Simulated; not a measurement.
# Collinear magnetic orders of CuAs2O4 (Trippkeite), part 2 of 2

Wanted: the moments of CuAs2O4 (Trippkeite) and the energy of each order that was tried.

Plane-wave spin-polarised DFT; first run at PBEsol with U = 6 eV on Cu d; each input names its own settings.

So far, largest site moment (μB): step 2 (start 1: ferro ++++) 0.670; step 3 (start 2: antiferro +−−+) 0.672.

## (4) Run 3 (antiferro ++−−)

Level of this step: PBEsol with U = 6 eV on Cu d; plane-wave spin-polarised DFT, collinear, default PAW files, self-consistent single point.

The density is converged from the given moments; the state reached depends on that start.

The shells start from the occupation matrices of the lowest run so far, in the hope that the orders share one orbital state.

input.yaml

```yaml
crystal:
  lattice:
    - [8.592, 0.0, 0.0]
    - [0.0, 8.592, 0.0]
    - [0.0, 0.0, 5.573]
  atoms:
    - { symbol: Cu, position: [0.0, 0.5, 0.25], spin: 1.0 }
    - { symbol: Cu, position: [0.5, 0.0, 0.75], spin: 1.0 }
    - { symbol: Cu, position: [0.0, 0.5, 0.75], spin: -1.0 }
    - { symbol: Cu, position: [0.5, 0.0, 0.25], spin: -1.0 }
    - { symbol: As, position: [0.2008, 0.1613, 0.0] }
    - { symbol: As, position: [0.8387, 0.2008, 0.5] }
    - { symbol: As, position: [0.7992, 0.8387, 0.0] }
    - { symbol: As, position: [0.1613, 0.7992, 0.5] }
    - { symbol: As, position: [0.7008, 0.3387, 0.0] }
    - { symbol: As, position: [0.3387, 0.2992, 0.5] }
    - { symbol: As, position: [0.2992, 0.6613, 0.0] }
    - { symbol: As, position: [0.6613, 0.7008, 0.5] }
    - { symbol: O, position: [0.7034, 0.2034, 0.25] }
    - { symbol: O, position: [0.7966, 0.7034, 0.75] }
    - { symbol: O, position: [0.2966, 0.7966, 0.25] }
    - { symbol: O, position: [0.2034, 0.2966, 0.75] }
    - { symbol: O, position: [0.2966, 0.7966, 0.75] }
    - { symbol: O, position: [0.2034, 0.2966, 0.25] }
    - { symbol: O, position: [0.7034, 0.2034, 0.75] }
    - { symbol: O, position: [0.7966, 0.7034, 0.25] }
    - { symbol: O, position: [0.0971, 0.6246, 0.0] }
    - { symbol: O, position: [0.3754, 0.0971, 0.5] }
    - { symbol: O, position: [0.9029, 0.3754, 0.0] }
    - { symbol: O, position: [0.6246, 0.9029, 0.5] }
    - { symbol: O, position: [0.5971, 0.8754, 0.0] }
    - { symbol: O, position: [0.8754, 0.4029, 0.5] }
    - { symbol: O, position: [0.4029, 0.1246, 0.0] }
    - { symbol: O, position: [0.1246, 0.5971, 0.5] }
magnetization:
  spin_polarized: true
kpoints:
  mp_grid: { grid: [4, 4, 6] }
hamiltonian:
  xc: pbesol
  hubbard:
    occupation_matrices:
      a0_more:
        matrix:
          - [0.9956, 0.0, 0.0, 0.0, -0.0033]
          - [0.0, 0.9947, -0.0024, 0.0, 0.0]
          - [0.0, -0.0024, 0.9947, 0.0, 0.0]
          - [0.0, 0.0, 0.0, 0.9976, 0.0]
          - [-0.0033, 0.0, 0.0, 0.0, 0.9923]
      a0_less:
        matrix:
          - [0.9953, 0.0, 0.0, 0.0, -0.004]
          - [0.0, 0.6814, -0.3158, 0.0, 0.0]
          - [0.0, -0.3158, 0.6814, 0.0, 0.0]
          - [0.0, 0.0, 0.0, 0.9978, 0.0]
          - [-0.004, 0.0, 0.0, 0.0, 0.9912]
      a1_more:
        matrix:
          - [0.9956, 0.0, 0.0, 0.0, 0.0033]
          - [0.0, 0.9947, 0.0024, 0.0, 0.0]
          - [0.0, 0.0024, 0.9947, 0.0, 0.0]
          - [0.0, 0.0, 0.0, 0.9976, 0.0]
          - [0.0033, 0.0, 0.0, 0.0, 0.9923]
      a1_less:
        matrix:
          - [0.9953, 0.0, 0.0, 0.0, 0.004]
          - [0.0, 0.6814, 0.3158, 0.0, 0.0]
          - [0.0, 0.3158, 0.6814, 0.0, 0.0]
          - [0.0, 0.0, 0.0, 0.9978, 0.0]
          - [0.004, 0.0, 0.0, 0.0, 0.9912]
      a2_more:
        matrix:
          - [0.9956, 0.0, 0.0, 0.0, -0.0033]
          - [0.0, 0.9947, -0.0024, 0.0, 0.0]
          - [0.0, -0.0024, 0.9947, 0.0, 0.0]
          - [0.0, 0.0, 0.0, 0.9976, 0.0]
          - [-0.0033, 0.0, 0.0, 0.0, 0.9923]
      a2_less:
        matrix:
          - [0.9953, 0.0, 0.0, 0.0, -0.004]
          - [0.0, 0.6814, -0.3158, 0.0, 0.0]
          - [0.0, -0.3158, 0.6814, 0.0, 0.0]
          - [0.0, 0.0, 0.0, 0.9978, 0.0]
          - [-0.004, 0.0, 0.0, 0.0, 0.9912]
      a3_more:
        matrix:
          - [0.9956, 0.0, 0.0, 0.0, 0.0033]
          - [0.0, 0.9947, 0.0024, 0.0, 0.0]
          - [0.0, 0.0024, 0.9947, 0.0, 0.0]
          - [0.0, 0.0, 0.0, 0.9976, 0.0]
          - [0.0033, 0.0, 0.0, 0.0, 0.9923]
      a3_less:
        matrix:
          - [0.9953, 0.0, 0.0, 0.0, 0.004]
          - [0.0, 0.6814, 0.3158, 0.0, 0.0]
          - [0.0, 0.3158, 0.6814, 0.0, 0.0]
          - [0.0, 0.0, 0.0, 0.9978, 0.0]
          - [0.004, 0.0, 0.0, 0.0, 0.9912]
    sites:
      - { site: 0, l: d, u_eff: 6.0, starting_ns: [{ spin: up, occupation_matrix: a0_more }, { spin: down, occupation_matrix: a0_less }] }
      - { site: 1, l: d, u_eff: 6.0, starting_ns: [{ spin: up, occupation_matrix: a1_more }, { spin: down, occupation_matrix: a1_less }] }
      - { site: 2, l: d, u_eff: 6.0, starting_ns: [{ spin: up, occupation_matrix: a2_less }, { spin: down, occupation_matrix: a2_more }] }
      - { site: 3, l: d, u_eff: 6.0, starting_ns: [{ spin: up, occupation_matrix: a3_less }, { spin: down, occupation_matrix: a3_more }] }
scf:
  occupations: { method: fermi_dirac, width: 0.02 }
  lower_state_search: "off"
checkpoint:
  write: ground.run
  compress: false
  write_wavefunctions: false
  write_every: 100000
```

Started as:

```bash
> dft run input.yaml --threads 32 --pin off --max-ram 143360MiB --backend cuda --events-out ev --progress --plain --runs-dir out
```

Numbers of over 12 decimals in the logs are rounded to 6 here.

What it wrote:

```text
[...]
Crystal: 28 atoms, lattice volume = 411.413 Å³
Basis set: ecut = 420 eV, 8043 PW (Γ)
Bands: 178, of which v1, the nominal top of the filled ones, is band 146 counted from 1 (145 counted from 0)
Symmetry: 8 space group operations
[...]
k-points: 24 of 96
[...]
Starting moments: Σ|m| = 4 μB on 4 of 28 sites
[...]
Free energy (F): -73816.577224 eV
[...]
Internal energy: -73816.577224 eV  (E = F + TS)
E sigma→0 (E₀):  -73816.577224 eV
Fermi energy:    7.067552 eV
[...]
--- Specified on-site occupations, and those of the state reported ---
  electrons in the specified blocks: 37.2880 specified, 37.2770 found
[...]
Occupation matrices written to <dir>
[key lines of the parts left out:]
SCF converged after 16 iterations
Magnetization: 0.0000 μB (146.0000 up, 146.0000 down)
```

Wall time 3.4 s (1 × NVIDIA GB200 with 32 threads of Arm Neoverse V2, shared host); peak memory 1.7 GiB.

Site moment by element, in μB:

```tsv
element	atoms	mean	spread (r.m.s.)	least	largest
Cu	4	0.000	0.673	-0.673	0.673
As	8	0.000	0.000	0.000	0.000
O	16	0.000	0.007	-0.010	0.010
```

The atoms farthest from the mean of their element:

```tsv
atom	x, y, z (Å)	site moment (μB)
Cu1	0.00, 4.30, 1.39	0.673
Cu2	4.30, 0.00, 4.18	0.673
Cu3	0.00, 4.30, 4.18	-0.673
Cu4	4.30, 0.00, 1.39	-0.673
O13	6.04, 1.75, 1.39	-0.010
O14	6.84, 6.04, 4.18	-0.010
O15	2.55, 6.84, 1.39	-0.010
O16	1.75, 2.55, 4.18	-0.010
```

The run ends antiferromagnetic, with moments up to 0.673 μB, 1.01 meV an atom above the first run in free energy.

## (5) Start 4: antiferro +−+−

The density is converged from the given moments; the state reached depends on that start.

To compare like with like, the orbital state of the lowest run so far is carried over.

Edit input.yaml of step 4 so:

```diff
@@ -7,4 +7,4 @@
     - { symbol: Cu, position: [0.0, 0.5, 0.25], spin: 1.0 }
-    - { symbol: Cu, position: [0.5, 0.0, 0.75], spin: 1.0 }
-    - { symbol: Cu, position: [0.0, 0.5, 0.75], spin: -1.0 }
+    - { symbol: Cu, position: [0.5, 0.0, 0.75], spin: -1.0 }
+    - { symbol: Cu, position: [0.0, 0.5, 0.75], spin: 1.0 }
     - { symbol: Cu, position: [0.5, 0.0, 0.25], spin: -1.0 }
@@ -100,4 +100,4 @@
       - { site: 0, l: d, u_eff: 6.0, starting_ns: [{ spin: up, occupation_matrix: a0_more }, { spin: down, occupation_matrix: a0_less }] }
-      - { site: 1, l: d, u_eff: 6.0, starting_ns: [{ spin: up, occupation_matrix: a1_more }, { spin: down, occupation_matrix: a1_less }] }
-      - { site: 2, l: d, u_eff: 6.0, starting_ns: [{ spin: up, occupation_matrix: a2_less }, { spin: down, occupation_matrix: a2_more }] }
+      - { site: 1, l: d, u_eff: 6.0, starting_ns: [{ spin: up, occupation_matrix: a1_less }, { spin: down, occupation_matrix: a1_more }] }
+      - { site: 2, l: d, u_eff: 6.0, starting_ns: [{ spin: up, occupation_matrix: a2_more }, { spin: down, occupation_matrix: a2_less }] }
       - { site: 3, l: d, u_eff: 6.0, starting_ns: [{ spin: up, occupation_matrix: a3_less }, { spin: down, occupation_matrix: a3_more }] }
```

What it wrote:

```text
[...]
Crystal: 28 atoms, lattice volume = 411.413 Å³
Basis set: ecut = 420 eV, 8043 PW (Γ)
Bands: 178, of which v1, the nominal top of the filled ones, is band 146 counted from 1 (145 counted from 0)
Symmetry: 8 space group operations
[...]
k-points: 28 of 96
[...]
Starting moments: Σ|m| = 4 μB on 4 of 28 sites
[...]
Free energy (F): -73816.602588 eV
[...]
Internal energy: -73816.602588 eV  (E = F + TS)
E sigma→0 (E₀):  -73816.602588 eV
Fermi energy:    7.083647 eV
[...]
--- Specified on-site occupations, and those of the state reported ---
  electrons in the specified blocks: 37.2880 specified, 37.2870 found
[...]
Occupation matrices written to <dir>
[key lines of the parts left out:]
SCF converged after 17 iterations
Magnetization: 0.0000 μB (146.0000 up, 146.0000 down)
```

Wall time 3.2 s (1 × NVIDIA GB200 with 32 threads); peak memory 1.7 GiB.

The run ends antiferromagnetic, with moments up to 0.669 μB, 0.104 meV an atom above the first run in free energy.

## (6) Run 5 (ferri +++−)

To compare like with like, the orbital state of the lowest run so far is carried over.

Edit input.yaml of step 5 so:

```diff
@@ -7,3 +7,3 @@
     - { symbol: Cu, position: [0.0, 0.5, 0.25], spin: 1.0 }
-    - { symbol: Cu, position: [0.5, 0.0, 0.75], spin: -1.0 }
+    - { symbol: Cu, position: [0.5, 0.0, 0.75], spin: 1.0 }
     - { symbol: Cu, position: [0.0, 0.5, 0.75], spin: 1.0 }
@@ -100,3 +100,3 @@
       - { site: 0, l: d, u_eff: 6.0, starting_ns: [{ spin: up, occupation_matrix: a0_more }, { spin: down, occupation_matrix: a0_less }] }
-      - { site: 1, l: d, u_eff: 6.0, starting_ns: [{ spin: up, occupation_matrix: a1_less }, { spin: down, occupation_matrix: a1_more }] }
+      - { site: 1, l: d, u_eff: 6.0, starting_ns: [{ spin: up, occupation_matrix: a1_more }, { spin: down, occupation_matrix: a1_less }] }
       - { site: 2, l: d, u_eff: 6.0, starting_ns: [{ spin: up, occupation_matrix: a2_more }, { spin: down, occupation_matrix: a2_less }] }
```

What it wrote:

```text
[...]
Crystal: 28 atoms, lattice volume = 411.413 Å³
Basis set: ecut = 420 eV, 8043 PW (Γ)
Bands: 178, of which v1, the nominal top of the filled ones, is band 146 counted from 1 (145 counted from 0)
Symmetry: 4 space group operations
[...]
k-points: 28 of 96 (time reversal used)
[...]
Free energy (F): -73816.590024 eV
[...]
Internal energy: -73816.590024 eV  (E = F + TS)
E sigma→0 (E₀):  -73816.590024 eV
Fermi energy:    7.075752 eV
[...]
--- Specified on-site occupations, and those of the state reported ---
  electrons in the specified blocks: 37.2880 specified, 37.2821 found
[...]
Occupation matrices written to <dir>
[key lines of the parts left out:]
SCF converged after 16 iterations
Magnetization: 2.0000 μB (147.0000 up, 145.0000 down)
```

Run time: 3.8 s. Hardware: 1 × NVIDIA GB200 with 32 threads; peak memory 1.7 GiB; 29 s of CPU time.

The run ends ferrimagnetic, with moments up to 0.673 μB, 0.552 meV an atom above the first run in free energy.

## (7) Ranking

Lowest of the starts tried; no proof of the ground state. Ranking, by row:

```tsv
typed order	final state	order kept	energy over the lowest (meV an atom)	energy (meV a magnetic atom)	largest moment (μB)	net moment (μB a cell)	atoms
ferro ++++	ferromagnetic	yes	0	0	0.67	4	28
antiferro +-+-	antiferromagnetic	yes	0.104	0.726	0.669	0	28
ferri +++-	ferrimagnetic	yes	0.552	3.867	0.673	2	28
antiferro ++--	antiferromagnetic	yes	1.01	7.066	0.673	0	28
antiferro +--+	antiferromagnetic	yes	1.096	7.671	0.672	0	28
```

## (8) Check by the couplings

Couplings from a run on the lowest state (constrained moments), the nearest shells, then any above a tenth of the largest J:

```tsv
pair	distance (Å)	mean J (meV)	range within the shell (meV)
Cu–Cu	2.79	2.02	0
Cu–Cu	5.57	-0.584	0
Cu–Cu	6.08	0.00388	0
Cu–Cu	6.68	0.0413	0
Cu–Cu	8.24	0.00137	0
Cu–Cu	8.36	-0.0593	0
Cu–Cu	8.59	-1.9e-4	0
Cu–Cu	9.03	-5.0e-6	0
```

With E = −Σ J e·e over ordered pairs, summed pair by pair out to 10.33 Å, the orders cost (meV a magnetic atom):

```tsv
typed order	self-consistent	from the couplings
ferro ++++	0.0	0.0
antiferro +-+-	0.7	0.7
ferri +++-	3.9	4.3
antiferro ++--	7.1	7.9
antiferro +--+	7.7	8.5
```

## (9) Outcome

```yaml
lowest_state_found: ferromagnetic (typed ferro ++++)
largest_site_moment_in_that_state: 0.670 μB
net_moment_a_cell_in_that_state: 4 μB
next_state: antiferromagnetic, 0.726 meV a magnetic atom higher
```

**Reading.** Of the runs that finished, the ferromagnetic state from the start «ferro ++++» lies lowest, with moments up to 0.670 μB, 0.73 meV a magnetic atom below the next, an antiferromagnetic state. The two lowest states lie so close that the mesh, the functional or spin–orbit coupling could swap them. The moments on Cu change by no more than 1 % between the orders, so they keep their size. A coupling run on the lowest state with moments reads a negative rotation (-0.42 meV a cell at q = (0.00, 0.00, 0.17) of its cell, a point of a coarse mesh), so another order, collinear or not, may lie lower; for orders in the ranking the self-consistent energies outweigh this reading. The couplings rank the orders as the self-consistent runs do; the largest miss is 0.826 meV, on an order at 7.67 meV.

What this leaves open: Only 5 distinct collinear end states were compared; further patterns, canted and longer-period orders are not in the ranking. The cell is a database entry; whether it is the phase that this substance takes at low temperature was not checked, so the results belong to this structure alone.

[Logs and program files are shortened in this print: banners, set-up blocks, solver, clock and traceback lines can be left out without a mark of their own.]

[Logs are printed without paths, hosts, clocks, repeated set-up lines and the standing remarks that a program may print on its own settings, such as how far it seeks lower states.]

[Hosts, paths, dates, database ids (printed as entryN), source tags and the programs' standing remarks are cut or masked in the printed files.]

[Where a cell is said to come from a database of computed structures, the database is the Materials Project.]
